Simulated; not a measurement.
# Br_C (+1) in a 108-atom cell of SiC (P6_3mc), part 2 of 2

How does the lattice of SiC (P6_3mc) respond to Br_C at charge +1, and which states lie at the filling edge? The model is a cell of 108 host atoms with 1 C taken out and 1 Br put in.

Plane-wave PAW DFT, r2SCAN; relaxation and single points of a defect supercell at fixed charge in a uniform background.

So far: The starting structure; Relaxing the atoms, r2SCAN.

## Step 2: Relaxing the atoms, r2SCAN (continued)

Level of this step: plane-wave PAW DFT, r2SCAN; relaxation of all atoms of a defect supercell at fixed charge in a uniform background; PAW set soft_1.

The steps of the relaxation:

| step | energy less that of the first step (eV) | largest force component (eV/Å) |
| --- | --- | --- |
| 1 | 0.0000 | 14.0844 |
| 2 | -9.3926 | 6.5656 |
| 3 | -12.1544 | 5.1005 |
| 4 | -14.4133 | 1.5400 |
| 5 | -14.8725 | 0.6151 |
| 6 | -14.9047 | 0.7901 |
| 7 | -14.9690 | 0.1960 |
| 8 | -14.9733 | 0.0964 |
| 9 | -14.9753 | 0.0903 |
| 10 | -14.9792 | 0.2014 |
| 11 | -14.9786 | 0.4486 |
| 12 | -14.9862 | 0.2077 |
| 13 | -14.9893 | 0.3280 |
| 14 | -14.9974 | 0.0969 |
| 15 | -14.9347 | 0.3786 |
| 16 | -14.9948 | 0.1418 |
| 17 | -15.0007 | 0.0484 |
| 18 | -15.0003 | 0.0435 |
| 19 | -15.0017 | 0.0143 |

Relaxation steps 11, 15, 16, 18 were tried and not accepted.

The atoms that moved most (Å, from the sites as typed, ahead of the random displacement, the mean shift of all atoms taken out):

| atom | dx | dy | dz | length |
| --- | --- | --- | --- | --- |
| Si89 | 0.499 | -0.280 | -0.200 | 0.606 |
| Si53 | -0.487 | -0.270 | -0.188 | 0.588 |
| Si51 | 0.004 | 0.003 | 0.417 | 0.417 |
| Si101 | 0.002 | 0.361 | -0.123 | 0.382 |
| Si37 | 0.007 | -0.024 | 0.064 | 0.069 |
| Si85 | 0.026 | 0.010 | 0.062 | 0.068 |
| C56 | -0.035 | -0.001 | -0.055 | 0.065 |
| Si49 | -0.011 | 0.008 | 0.062 | 0.063 |

The largest force component ends at 0.0143 eV/Å, within the tolerance of 0.02 eV/Å. The energy fell by 15.00 eV, counted from the randomly displaced start.

Neighbours of Br59 at the end:

| atom | distance (Å) |
| --- | --- |
| Si101 | 2.309 |
| Si51 | 2.312 |
| Si53 | 2.437 |
| Si89 | 2.483 |
| C11 | 3.062 |
| C47 | 3.072 |
| C23 | 3.102 |
| C95 | 3.121 |
| C45 | 3.121 |
| C56 | 3.125 |
| C92 | 3.126 |
| C71 | 3.140 |
| C57 | 3.145 |
| Si50 | 3.150 |
| C104 | 3.156 |
| C107 | 3.162 |

Among the atoms that came to bonding distance: Si89–Si77 2.57 Å (from 3.08).

## Step 3: Single point on the relaxed structure

The relaxed structure is kept and the sampling changed to a 2×2×2 shifted mesh. This run also reports how far each state near the gap is spread, and the spin density at the nuclei.

The sampling is now a 2×2×2 shifted mesh.

File qp1_M2.point/input.yaml:

```yaml
crystal:
  checkpoint: "../qp1_M2.relax.run"
  host: checkpoint
total_charge: 1
basis:
  ecutwfc: 500
  xc_grid: 2
hamiltonian:
  xc: r2scan
  pseudopotentials: { kind: paw, paw: { folder: soft_1 } }
kpoints:
  mp_grid: { grid: [2, 2, 2], shift: [0.5, 0.5, 0.5] }
magnetization:
  spin_polarized: true
  initial_magnetization: 2
  spin_locking: { lock_magnetization: hard }
scf:
  occupations: { method: fermi_dirac, width: 0.01 }
  max_iter: 60
output:
  forces: true
  eigenvalues: true
  charged_corrections:
    epsilon: [7.09, 7.09, 7.35]
    static_epsilon: [10.43, 10.43, 10.95]
    defect_position: [0.555556, 0.444444, 0.541528]
  eigenstates: { localisation: true }
  populations: true
  efg: {}
checkpoint:
  read: "../qp1_M2.relax.run"
  write: "../qp1_M2.point.run"
  compress: false
  write_wavefunctions: false
  write_every: 100000
```

Launch:

```bash
$ dft run input.yaml --threads 8 --pin off --max-ram 15073MiB --backend cpu --events-out ev --progress --plain --runs-dir out
```

Numbers of over 12 decimals in the logs are rounded to 6 here.

The program printed:

```text
[...]
crystal.checkpoint: the structure is that of <dir>, a `relax` run, at its step 19: its result, under r2scan at a charge of 1 e; 108 atoms read, 0 with a starting moment; crystal.structure_sha256 for this input is
[...]
Crystal: 108 atoms, lattice volume = 1116.095 Å³
Basis set: ecut = 500 eV, 28399 PW (Γ), exchange–correlation on 144×144×240 points (8 copies of the dense FFT grid, shifted against one another)
Bands: 326, of which v1, the nominal top of the filled ones, is band 217 counted from 1 (216 counted from 0)
Symmetry: 1 space group operations
[...]
k-points: 4 of 8 (time reversal used)
[...]
Stability of the state it starts from, as read at its close in the collinear treatment: not read, because the mixer in use, unlike msr1, does not test its closes by its own steps (another_mixer); its run was given moments
Starting moments: Σ|m| = 2 μB on 108 of 108 sites; this step starts from the density that it was given
[...]
SCF iter  11: F=-50676.529632 eV  HF=-50676.529632 eV  |F-HF|=1.43e-9  |Δ(HF+E_count)|=   1.69e-9  Δρ=5.84e-7 (↑5.84e-7 ↓5.63e-7)  dr2=1.16e-8  dr2_τ=5.01e-11  dr2_m=1.55e-10  M=2.000 μB ∫|m|=2.148 μB  ethr=7.32e-12  ⟨swp⟩=3.5  Hψ=5951  notcnv=0
SCF 1 converged in 11 iterations: F = -50676.529632 eV  dr2 = 1.16e-8
[...]
this state was not tested for a lower state beside it, because the mixer in use, unlike msr1, does not test its closes by its own steps (another_mixer; see scf.mixing.algorithm and scf.lower_state_search)
SCF converged after 11 iterations
Magnetization: 2.0000 μB (218.0000 up, 216.0000 down)
Absolute magnetization: 2.1520 μB (∫|ρ↑−ρ↓|, with the PAW one-centre terms)
[...]
Per-site moments (μB) at R_I (Å): [(0.000769148, 0.774475), (0.00210134, 0.769043), (0.00490326, 0.772933), [... 105 left out ...]
Free energy (F): -50676.529632 eV
[...]
Internal energy: -50676.529632 eV  (E = F + TS)
E sigma→0 (E₀):  -50676.529632 eV
Fermi energy:    11.752993 (↑ 11.953002, ↓ 10.657964) eV
[...]
--- Forces (eV/Å), atoms counted from 1 ---
  atom   1  Si     0.02440261    -0.02373205     0.02862544
  atom   2  Si    -0.05553067     0.03092559     0.10577867
  [... 8 atoms left out ...]
  atom  11  C     -0.04942002    -0.01778536    -0.02494878
  [... 35 atoms left out ...]
  atom  47  C      0.05756817     0.00987374    -0.04757699
  [... 3 atoms left out ...]
  atom  51  Si     0.03374441    -0.02960790    -0.07566720
  [... 1 atom left out ...]
  atom  53  Si    -0.19790973    -0.17919892    -0.04528902
  [... 5 atoms left out ...]
  atom  59  Br     0.18984899     0.10640790     0.07722517
  [... 11 atoms left out ...]
  atom  71  C     -0.08008655     0.02450286    -0.02724979
  [... 17 atoms left out ...]
  atom  89  Si     0.00861843     0.00803781     0.06287097
  [... 5 atoms left out ...]
  atom  95  C     -0.03516696    -0.10456409    -0.08398580
  [... 5 atoms left out ...]
  atom 101  Si     0.04548611    -0.14312051     0.07759802
  [... 5 atoms left out ...]
  atom 107  C     -0.22377625    -0.04351773    -0.10826038
  [... 1 atom left out ...]
  max |Σ_I F_I| component: 2.82e-2 eV/Å
--- PAW observables at the nuclei: V_zz in 10²¹ V/m², potentials from the cell's mean, atoms counted from 1 ---
  [... 20 lines on atoms farther from the defect left out ...]
  atom  11  C  V_zz =    +0.670860   η = 0.3303   by run symmetry: allowed
            electrostatic potential = -418.691866 V   contact ρ = 865.682784 e/Å³   contact ρ_s (e/Å³): all electrons +0.286373, valence +0.294155
  [... 70 lines on atoms farther from the defect left out ...]
  atom  47  C  V_zz =    +0.615959   η = 0.3047   by run symmetry: allowed
[...]
atom  51  Si V_zz =   +10.833792   η = 0.0094   by run symmetry: allowed
[...]
atom  53  Si V_zz =    +5.981870   η = 0.0915   by run symmetry: allowed
[...]
atom  59  Br V_zz =   -13.269262   η = 0.6923   by run symmetry: allowed
[...]
atom  71  C  V_zz =    +0.568122   η = 0.5267   by run symmetry: allowed
[...]
atom  89  Si V_zz =    +5.351292   η = 0.0775   by run symmetry: allowed
[...]
atom  95  C  V_zz =    +0.704620   η = 0.4640   by run symmetry: allowed
[...]
atom 101  Si V_zz =   +11.109157   η = 0.0239   by run symmetry: allowed
[...]
atom 107  C  V_zz =    +0.627492   η = 0.2888   by run symmetry: allowed
[...]
F Makov-Payne    = n/a  (the rows are of the electrons' constant alone; dft place-levels tells what screens the charge)
[...]
--- Band table (eV; the first three rows and the last of 8) ---
[...]
[... further k-points left out ...]
--- Löwdin populations: 108 sites ---
  site symbol       q [e]    m [muB]
     0     Si      2.9252     0.0037
     1     Si      2.9290     0.0052
  [... 8 atoms left out ...]
    10      C      4.9759     0.0370
  [... 35 atoms left out ...]
    46      C      4.9790     0.0449
  [... 3 atoms left out ...]
    50     Si      2.9829     0.0459
  [... 1 atom left out ...]
    52     Si      3.1222     0.3483
  [... 5 atoms left out ...]
    58     Br      6.7140     0.0567
  [... 11 atoms left out ...]
    70      C      4.9799     0.0316
  [... 17 atoms left out ...]
    88     Si      3.1317     0.3749
  [... 5 atoms left out ...]
    94      C      4.9800     0.0501
  [... 5 atoms left out ...]
   100     Si      2.9779     0.0294
  [... 5 atoms left out ...]
   106      C      4.9799     0.0304
  [... 1 atom left out ...]
  spilling = 0.010673 (of n_electrons = 434.000000)
```

Elapsed: 4.7 min, on 8 threads of Arm Neoverse V1, shared host; peak memory 11 GiB; 37 min of CPU time.

In the SCF lines HF is the Harris–Foulkes energy and dr2 the Hartree energy of the density residual, in eV; the loop may stop once dr2 is under the threshold and the program's other checks hold. Hψ counts applications of the Hamiltonian.

Under r2SCAN at a 2×2×2 shifted mesh the largest force component on this structure is 0.22 eV/Å, so it isn't at rest in these settings.

From eigenstates.tsv, first k-point; energies on the run's zero. The participation number counts the atoms that a state is spread over, of 108; bands count from 0.

| spin | band | energy (eV) | occupation | participation | largest share on | share |
| --- | --- | --- | --- | --- | --- | --- |
| down | 210 | 8.810 | 1.00 | 72.9 | C70 | 0.03 |
| down | 211 | 8.912 | 1.00 | 72.1 | C20 | 0.03 |
| down | 212 | 9.028 | 1.00 | 74.2 | C103 | 0.03 |
| down | 213 | 9.065 | 1.00 | 70.9 | C24 | 0.03 |
| down | 214 | 9.138 | 1.00 | 76.7 | C108 | 0.02 |
| down | 215 | 9.268 | 1.00 | 75.6 | C24 | 0.02 |
| down | 216 | 11.919 | 0.00 | 45.8 | Si51 | 0.08 |
| down | 217 | 12.360 | 0.00 | 88.8 | Si89 | 0.04 |
| down | 218 | 12.580 | 0.00 | 73.7 | Si64 | 0.02 |
| down | 219 | 12.686 | 0.00 | 90.9 | Si40 | 0.02 |
| down | 220 | 12.833 | 0.00 | 84.9 | Si101 | 0.04 |
| up | 212 | 9.016 | 1.00 | 74.6 | C103 | 0.03 |
| up | 213 | 9.052 | 1.00 | 70.8 | C24 | 0.03 |
| up | 214 | 9.125 | 1.00 | 74.7 | C108 | 0.02 |
| up | 215 | 9.256 | 1.00 | 74.4 | C36 | 0.02 |
| up | 216 | 11.148 | 1.00 | 22.5 | Si89 | 0.15 |
| up | 217 | 11.679 | 1.00 | 23.5 | Si53 | 0.12 |
| up | 218 | 12.452 | 0.00 | 90.5 | Si53 | 0.03 |
| up | 219 | 12.537 | 0.00 | 79.0 | Si53 | 0.03 |
| up | 220 | 12.651 | 0.00 | 83.2 | Si51 | 0.04 |
| up | 221 | 12.804 | 0.00 | 71.4 | Si51 | 0.05 |
| up | 222 | 12.916 | 0.00 | 62.4 | Si51 | 0.07 |

Under r2SCAN at the first k-point of a 2×2×2 shifted mesh, the highest filled state is spin up, spread over 23 of 108 atoms, and the lowest empty one, 0.24 eV above it, is spin down, spread over 46 of 108 atoms.

Löwdin populations of the atoms near the centre, and their excess over far atoms of the same element, which can also hold differences between inequivalent host sites (the log counts sites from 0):

| atom | distance from the centre (Å) | electrons | excess |
| --- | --- | --- | --- |
| Br59 | 0.05 | 6.714 | - |
| Si101 | 2.27 | 2.978 | 0.045 |
| Si51 | 2.30 | 2.983 | 0.050 |
| Si53 | 2.47 | 3.122 | 0.189 |
| Si89 | 2.50 | 3.132 | 0.199 |
| C71 | 3.10 | 4.980 | 0.004 |
| C95 | 3.11 | 4.980 | 0.004 |
| C47 | 3.11 | 4.979 | 0.003 |

The largest moments in the atoms' spheres: Si89 0.08, Si53 0.07, C83 0.03, C47 0.03, C95 0.03, Br59 0.03 μB.

Contact couplings A = (2/3) μ0 ge μB gN μN ρs / (2S h), for each element's most abundant magnetic isotope:

| atom | isotope | distance from the centre (Å) | contact spin density (e/Å³) | A (MHz) |
| --- | --- | --- | --- | --- |
| Br59 | 79Br | 0.05 | 3.84 | 319.6 |
| Si89 | 29Si | 2.50 | 1.31 | -86.4 |
| Si53 | 29Si | 2.47 | 1.08 | -71.3 |
| Si50 | 29Si | 3.16 | 0.670 | -44.1 |
| C23 | 13C | 3.11 | 0.393 | 32.8 |
| C95 | 13C | 3.11 | 0.391 | 32.5 |
| C83 | 13C | 5.32 | 0.354 | 29.5 |
| C47 | 13C | 3.11 | 0.321 | 26.8 |
| C11 | 13C | 3.11 | 0.286 | 23.9 |
| C107 | 13C | 3.11 | 0.261 | 21.7 |

From the caveats of place-levels on the r2SCAN run of this state at a 2×2×2 shifted mesh, each cut to its opening words:

- charge +1 (2 μB): it parts from the run at its places by a charge that spreads by about 2.5 Å along one vector (1.4 Å or more is wide), by its potential at epsilon [7.09, 7.09, [...]
- charge +1 (2 μB): the far atoms show a dipole or second moment of the defect's charge, for which the correction takes or leaves out 0.05 eV: further moments aren't read, and the [...]
- charge +1 (2 μB): its sublattices stand up to 0.0408 Å off the host's, which by the two runs' forces adds about +0.02 eV to its energy against the host's, and moves the band [...]
- charge +1 (2 μB): flagged: stability check not made

## Step 4: Summary of results

```yaml
charge: +1
total_moment: 2.00 μB, locked in the input
energy_over_the_lowest_state_of_this_charge_uncorrected: 0.15 eV
energy_gained_in_the_first_finished_relaxation_of_this_state_as_set_up: 15.00 eV, from the randomly displaced start
largest_displacement_from_the_ideal_sites: 0.61 Å
neighbours_of_br59: Si 2.31, Si 2.31, Si 2.44, Si 2.48, C 3.06, C 3.07, C 3.10, C 3.12, C 3.12, C 3.12, C 3.13 Å
correction_by_place_levels_image_charge_and_alignment_r2scan: 0.36 eV
move_of_br59_off_its_site: 0.05 Å
highest_filled_state_at_the_first_k_point: spin up, spread over 23 of 108 atoms
lowest_empty_state_at_the_first_k_point: 0.24 eV above it, spin down, spread over 46 of 108 atoms
```

What this shows: At charge +1 the cell relaxes by 15.00 eV from its start (a figure that depends in part on that start) in its first finished relaxation; after the last one (r2SCAN) atoms stand up to 0.61 Å from the ideal sites; at the first k-point the highest filled state is spread over 23 of 108 atoms and the lowest empty one lies 0.24 eV above it. place-levels (r2SCAN) holds charge +1 at 0 μB (lowest) and 2 μB (0.16 eV over the lowest), and puts (+2/+1) at 1.63 eV and (+1/0) at 2.14 eV above the valence top, with a gap of 2.37 eV. Another run of this charge, with another spin or start, lies 0.15 eV lower under r2SCAN at a 2×2×2 shifted mesh, a margin that sampling or further relaxation can turn. The energy fell by 15.002 eV from the randomly displaced start; against the sites as typed, Si89 ends farthest off, by 0.61 Å, once the mean shift is taken out. Limits: r2SCAN makes the gap too small and tends to spread out bound carriers; force components of up to 0.22 eV/Å remain in a run at the final settings.

[Logs are printed without paths, hosts, clocks, repeated set-up lines and the standing remarks that a program may print on its own settings, such as how far it seeks lower states.]

[Hosts, paths, dates, database ids (printed as entryN), source tags and the programs' standing remarks are cut or masked in the printed files.]

[A defect's name tells the site on which it was built; relaxed atoms can leave that site.]

[For some hosts the program warned that the k-mesh of the response run may be too coarse for force constants and the static dielectric constant; such warnings are not shown here.]
